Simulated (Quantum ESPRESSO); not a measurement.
**Grüneisen parameters and expansion of GaP (F-43m)**

Wanted: mode Grüneisen parameters of GaP and a free-energy fit over volumes.

Measurements to reproduce:
- volume expansion coefficient 15.9 1e-6/K, heat capacity C_P per formula unit 44.2 J/mol/K and bulk modulus 88.7 GPa near room temperature (given in “High-Throughput Prediction of Finite-Temperature Properties using the Quasi-Harmonic Approximation”, 2016, arXiv:1603.06924)

Program: Quantum ESPRESSO 7.5. Level of theory: DFT LDA, scalar-relativistic, plane waves, GBRV ultrasoft pseudopotentials. Results are calculated unless marked as measured.

## (1) The structure

It takes space group F-43m (No. 216, cubic). The conventional cell has a = 5.451 Å, b = 5.451 Å, c = 5.451 Å, α = 90.00°, β = 90.00°, γ = 90.00°. Ga has 4 P at 2.36 Å nearest. Nearest to P lie 4 Ga at 2.36 Å. Farther neighbours are not listed.

## (2) A first coarse run

A cheap single point shows whether the cell is a metal or an insulator and how far it is from rest; that sets the k-mesh and the occupations of what follows.

Input file probe.in:

```
 &control
    calculation='scf',
    prefix='x',
    outdir='./tmp',
    pseudo_dir='./pseudo',
    tprnfor=.true.,
    tstress=.true.,
    verbosity='high',
 /
 &system
    ibrav=0,
    nat=2,
    ntyp=2,
    ecutwfc=34.0,
    ecutrho=204.0,
    occupations='smearing',
    smearing='gaussian',
    degauss=0.01,
 /
 &electrons
    conv_thr=1.0d-07,
    mixing_beta=0.7,
    electron_maxstep=100,
 /
ATOMIC_SPECIES
 Ga     69.7230  Ga.upf
 P      30.9738  P.upf
CELL_PARAMETERS angstrom
     0.000000000    2.725250000    2.725250000
     2.725250000    0.000000000    2.725250000
     2.725250000    2.725250000    0.000000000
ATOMIC_POSITIONS crystal
 Ga     0.000000000   0.000000000   0.000000000
 P      0.250000000   0.250000000   0.250000000
K_POINTS automatic
 6 6 6 0 0 0
```

Run with:

```
> OMP_NUM_THREADS=1 mpirun -n 4 pw.x -nk 4 -in probe.in > probe.out
```

The program printed:

```text
Program PWSCF v.7.5

     This program is part of the open-source Quantum ESPRESSO suite
     for quantum simulation of materials; please cite
         "P. Giannozzi et al., J. Phys.:Condens. Matter 21 395502 (2009);
         "P. Giannozzi et al., J. Phys.:Condens. Matter 29 465901 (2017);
         "P. Giannozzi et al., J. Chem. Phys. 152 154105 (2020);
     in publications or presentations arising from this work. More details at

     Message from routine setup:
     using ibrav=0 with symmetry is DISCOURAGED, use correct ibrav instead

     G-vector sticks info
     --------------------
     sticks:   dense  smooth     PW     G-vecs:    dense   smooth      PW
     Sum         745     499    163                13539     7391    1363

     Using Slab Decomposition

     bravais-lattice index     =            0
     lattice parameter (alat)  =       7.2832  a.u.
     unit-cell volume          =     273.1780 (a.u.)^3
     number of atoms/cell      =            2
     number of atomic types    =            2
     number of electrons       =        24.00
     number of Kohn-Sham states=           16
     kinetic-energy cutoff     =      34.0000  Ry
     charge density cutoff     =     204.0000  Ry
     scf convergence threshold =      1.0E-07
     mixing beta               =       0.7000
     number of iterations used =            8  plain     mixing
     Exchange-correlation=  SLA  PZ   NOGX NOGC
                           (   1   1   0   0   0   0   0)

     celldm(1)=   7.283166  celldm(2)=   0.000000  celldm(3)=   0.000000
     celldm(4)=   0.000000  celldm(5)=   0.000000  celldm(6)=   0.000000

     crystal axes: (cart. coord. in units of alat)
               a(1) = (   0.000000   0.707107   0.707107 )
               a(2) = (   0.707107   0.000000   0.707107 )
               a(3) = (   0.707107   0.707107   0.000000 )

     reciprocal axes: (cart. coord. in units 2 pi/alat)
               b(1) = ( -0.707107  0.707107  0.707107 )
               b(2) = (  0.707107 -0.707107  0.707107 )
               b(3) = (  0.707107  0.707107 -0.707107 )

     PseudoPot. # 1 for Ga read from file:
     ./pseudo/Ga.upf
     Pseudo is Ultrasoft + core correction, Zval = 19.0
     Using radial grid of  871 points,  6 beta functions with:
                l(1) =   0
                l(2) =   0
                l(3) =   1
                l(4) =   1
                l(5) =   2
                l(6) =   2
     Q(r) pseudized with  8 coefficients,  rinner =    1.250   1.250   1.250
                                                       1.250   1.250

     PseudoPot. # 2 for P  read from file:
     ./pseudo/P.upf
     Pseudo is Ultrasoft + core correction, Zval =  5.0
     Using radial grid of  903 points,  6 beta functions with:
                l(1) =   0
                l(2) =   0
                l(3) =   1
                l(4) =   1
                l(5) =   2
                l(6) =   2
     Q(r) pseudized with  8 coefficients,  rinner =    1.300   1.300   1.300
                                                       1.300   1.300

     atomic species   valence    mass     pseudopotential
     Ga               19.00    69.72300     Ga( 1.00)
     P                 5.00    30.97380     P ( 1.00)

     24 Sym. Ops. (no inversion) found

                                    s                        frac. trans.

      isym =  1     identity

 cryst.   s( 1) = (     1          0          0      )
                  (     0          1          0      )
                  (     0          0          1      )

 cart.    s( 1) = (  1.0000000 -0.0000000  0.0000000 )
                  ( -0.0000000  1.0000000  0.0000000 )
                  ( -0.0000000  0.0000000  1.0000000 )

      isym =  2     180 deg rotation - cart. axis [0,0,1]

 cryst.   s( 2) = (     0          1         -1      )
                  (     1          0         -1      )
                  (     0          0         -1      )

 cart.    s( 2) = ( -1.0000000  0.0000000  0.0000000 )
                  (  0.0000000 -1.0000000  0.0000000 )
                  (  0.0000000 -0.0000000  1.0000000 )

      isym =  3     180 deg rotation - cart. axis [0,1,0]

 cryst.   s( 3) = (     0         -1          1      )
                  (     0         -1          0      )
                  (     1         -1          0      )

 cart.    s( 3) = ( -1.0000000 -0.0000000 -0.0000000 )
                  (  0.0000000  1.0000000 -0.0000000 )
                  (  0.0000000  0.0000000 -1.0000000 )

      isym =  4     180 deg rotation - cart. axis [1,0,0]

 cryst.   s( 4) = (    -1          0          0      )
                  (    -1          0          1      )
                  (    -1          1          0      )

 cart.    s( 4) = (  1.0000000  0.0000000 -0.0000000 )
                  ( -0.0000000 -1.0000000 -0.0000000 )
                  ( -0.0000000 -0.0000000 -1.0000000 )

      isym =  5     120 deg rotation - cart. axis [-1,-1,-1]

 cryst.   s( 5) = (     0          0          1      )
[...]
cart.    s( 5) = (  0.0000000  1.0000000 -0.0000000 )
[...]
isym =  6     120 deg rotation - cart. axis [-1,1,1]

 cryst.   s( 6) = (     1         -1          0      )
[...]
cart.    s( 6) = ( -0.0000000 -1.0000000 -0.0000000 )
[...]
isym =  7     120 deg rotation - cart. axis [1,1,-1]

 cryst.   s( 7) = (    -1          1          0      )
[...]
cart.    s( 7) = ( -0.0000000  1.0000000  0.0000000 )
[...]
isym =  8     120 deg rotation - cart. axis [1,-1,1]

 cryst.   s( 8) = (     0          0         -1      )
[...]
cart.    s( 8) = (  0.0000000 -1.0000000  0.0000000 )
[...]
isym =  9     120 deg rotation - cart. axis [1,1,1]

 cryst.   s( 9) = (     0          1          0      )
[...]
cart.    s( 9) = ( -0.0000000  0.0000000  1.0000000 )
[...]
isym = 10     120 deg rotation - cart. axis [-1,1,-1]

 cryst.   s(10) = (    -1          0          1      )
[...]
cart.    s(10) = (  0.0000000 -0.0000000  1.0000000 )
[...]
isym = 11     120 deg rotation - cart. axis [1,-1,-1]

 cryst.   s(11) = (     1          0         -1      )
[...]
cart.    s(11) = (  0.0000000  0.0000000 -1.0000000 )
[...]
isym = 12     120 deg rotation - cart. axis [-1,-1,1]

 cryst.   s(12) = (     0         -1          0      )
[...]
-86.1997 -86.1997 -86.1997  -7.1431  -7.1129  -7.1129  -7.0202  -7.0202
    -4.6817   5.0439   7.1108   7.1108   9.7259  11.8233  11.8233  12.3639

     occupation numbers
     1.0000   1.0000   1.0000   1.0000   1.0000   1.0000   1.0000   1.0000
     1.0000   1.0000   1.0000   1.0000   0.0000   0.0000   0.0000   0.0000

          k = 0.2357 0.2357-0.2357 (   926 PWs)   bands (ev):

   -86.1998 -86.1997 -86.1997  -7.1825  -7.1003  -7.1003  -7.0168  -7.0168
    -3.7255   2.2086   6.5699   6.5699   9.2076  12.2034  12.2034  14.8878

     occupation numbers
     1.0000   1.0000   1.0000   1.0000   1.0000   1.0000   1.0000   1.0000
     1.0000   1.0000   1.0000   1.0000   0.0000   0.0000   0.0000   0.0000

          k =-0.3536-0.3536 0.3536 (   912 PWs)   bands (ev):

   -86.1998 -86.1997 -86.1997  -7.2005  -7.0959  -7.0959  -7.0131  -7.0131
    -2.9472   0.7662   6.3572   6.3572   8.9797  12.1090  12.1090  15.5281

     occupation numbers
     1.0000   1.0000   1.0000   1.0000   1.0000   1.0000   1.0000   1.0000
     1.0000   1.0000   1.0000   1.0000   0.0000   0.0000   0.0000   0.0000

          k = 0.2357 0.0000-0.0000 (   913 PWs)   bands (ev):

[...]
occupation numbers
[...]
k = 0.3536 0.1179-0.1179 (   913 PWs)   bands (ev):

[...]
occupation numbers
[...]
k =-0.2357-0.4714 0.4714 (   914 PWs)   bands (ev):

[...]
occupation numbers
[...]
k =-0.1179-0.3536 0.3536 (   913 PWs)   bands (ev):

[...]
occupation numbers
[...]
k = 0.0000-0.2357 0.2357 (   925 PWs)   bands (ev):

[...]
occupation numbers
[...]
k = 0.4714 0.0000-0.0000 (   922 PWs)   bands (ev):

[...]
occupation numbers
[...]
k =-0.1179-0.5893 0.5893 (   914 PWs)   bands (ev):

[...]
occupation numbers
[...]
k =-0.0000-0.4714 0.4714 (   901 PWs)   bands (ev):

[...]
occupation numbers
[...]
k =-0.7071 0.0000 0.0000 (   934 PWs)   bands (ev):

[...]
occupation numbers
[...]
k =-0.2357-0.4714 0.7071 (   918 PWs)   bands (ev):

[...]
occupation numbers
[...]
k =-0.1179-0.3536 0.5893 (   916 PWs)   bands (ev):

   -86.1998 -86.1997 -86.1997  -7.2111  -7.0867  -7.0684  -7.0315  -7.0127
    -2.2688   0.9962   3.7434   4.9780  11.2790  11.9011  13.7114  15.1739

     occupation numbers
     1.0000   1.0000   1.0000   1.0000   1.0000   1.0000   1.0000   1.0000
     1.0000   1.0000   1.0000   1.0000   0.0000   0.0000   0.0000   0.0000

          k =-0.7071 0.2357 0.0000 (   912 PWs)   bands (ev):

   -86.1997 -86.1997 -86.1997  -7.2221  -7.0752  -7.0604  -7.0414  -7.0071
    -1.9534   0.7749   4.0683   4.1747  10.8315  11.0078  14.9005  14.9266

     occupation numbers
     1.0000   1.0000   1.0000   1.0000   1.0000   1.0000   1.0000   1.0000
     1.0000   1.0000   1.0000   1.0000   0.0000   0.0000   0.0000   0.0000

     the Fermi energy is     8.2200 ev

!    total energy              =    -430.59042077 Ry
     estimated scf accuracy    <       0.00000004 Ry
     smearing contrib. (-TS)   =      -0.00000000 Ry
     internal energy E=F+TS    =    -430.59042077 Ry

     The total energy is F=E-TS. E is the sum of the following terms:
     one-electron contribution =    -396.65435397 Ry
     hartree contribution      =     206.36815251 Ry
     xc contribution           =     -53.68931565 Ry
     ewald contribution        =    -186.61490366 Ry

     convergence has been achieved in   9 iterations

     Forces acting on atoms (cartesian axes, Ry/au):

     atom    1 type  1   force =     0.00000000    0.00000000   -0.00000000
     atom    2 type  2   force =    -0.00000000   -0.00000000    0.00000000
     The non-local contrib.  to forces
     atom    1 type  1   force =     0.00000000    0.00000000   -0.00000000
     atom    2 type  2   force =     0.00000000    0.00000000    0.00000000
     The ionic contribution  to forces
     atom    1 type  1   force =    -0.00000000    0.00000000   -0.00000000
     atom    2 type  2   force =     0.00000000   -0.00000000    0.00000000
     The local contribution  to forces
     atom    1 type  1   force =     0.00000000    0.00000000    0.00000000
     atom    2 type  2   force =    -0.00000000   -0.00000000   -0.00000000
     The core correction contribution to forces
     atom    1 type  1   force =     0.00000000    0.00000000    0.00000000
     atom    2 type  2   force =    -0.00000000    0.00000000   -0.00000000
     The Hubbard contrib.    to forces
     atom    1 type  1   force =     0.00000000    0.00000000    0.00000000
     atom    2 type  2   force =     0.00000000    0.00000000    0.00000000
     The SCF correction term to forces
     atom    1 type  1   force =     0.00000000   -0.00000000   -0.00000000
     atom    2 type  2   force =    -0.00000000    0.00000000    0.00000000

     Total force =     0.000000     Total SCF correction =     0.000000

     Computing stress (Cartesian axis) and pressure

          total   stress  (Ry/bohr**3)                   (kbar)     P=      -30.90
  -0.00021007   0.00000000   0.00000000          -30.90        0.00        0.00
   0.00000000  -0.00021007   0.00000000            0.00      -30.90        0.00
   0.00000000   0.00000000  -0.00021007            0.00        0.00      -30.90

     kinetic stress (kbar)  10012.40      0.00     -0.00
                                0.00  10012.40     -0.00
                               -0.00     -0.00  10012.40

     local   stress (kbar) -12217.44     -0.00      0.00
                               -0.00 -12217.44      0.00
                                0.00      0.00 -12217.44

     nonloc. stress (kbar)   6492.27      0.00     -0.00
                                0.00   6492.27      0.00
                                0.00      0.00   6492.27

     hartree stress (kbar)  37042.77      0.00      0.00
                                0.00  37042.77      0.00
                                0.00      0.00  37042.77

     exc-cor stress (kbar)  -2281.47      0.00      0.00
                                0.00  -2281.47      0.00
                                0.00      0.00  -2281.47

     corecor stress (kbar)  -5582.34     -0.00     -0.00
                               -0.00  -5582.34     -0.00
                               -0.00     -0.00  -5582.34

     ewald   stress (kbar) -33497.09     -0.00     -0.00
                               -0.00 -33497.09      0.00
                               -0.00      0.00 -33497.09

     hubbard stress (kbar)      0.00      0.00      0.00
                                0.00      0.00      0.00
                                0.00      0.00      0.00

     DFT-D   stress (kbar)      0.00      0.00      0.00
[...]
XDM     stress (kbar)      0.00      0.00      0.00
[...]
dft-nl  stress (kbar)      0.00      0.00      0.00
                                0.00      0.00      0.00
                                0.00      0.00      0.00

     TS-vdW  stress (kbar)      0.00      0.00      0.00
                                0.00      0.00      0.00
                                0.00      0.00      0.00

     MDB     stress (kbar)      0.00      0.00      0.00
                                0.00      0.00      0.00
                                0.00      0.00      0.00

     3D-RISM stress (kbar)      0.00      0.00      0.00
                                0.00      0.00      0.00
                                0.00      0.00      0.00

     Writing all to output data dir ./tmp/x.save/ :
     XML data file, charge density, pseudopotentials, collected wavefunctions

   JOB DONE.
```

The job ended after 2.8 s (4 MPI ranks of Intel Xeon Platinum 8375C at 2.90GHz (Ice Lake), shared host).

This step gave:

- volume per atom: 20.24 Å³
- pressure: -3.09 GPa
- gap on the k-mesh: 1.491 eV

The start is under -3.1 GPa at this level and looks like an insulator or semiconductor on this mesh.

[end of part 1 of 8]

[Logs are printed without paths, hosts, clocks, repeated set-up lines and the standing remarks that a program may print on its own settings, such as how far it seeks lower states.]

[Hosts, paths, dates, database ids (printed as entryN), source tags and the programs' standing remarks are cut or masked in the printed files.]

[A step with changed settings may run another functional than the one named; its input shows which.]

[Of the runs on displaced cells, only some may be shown.]
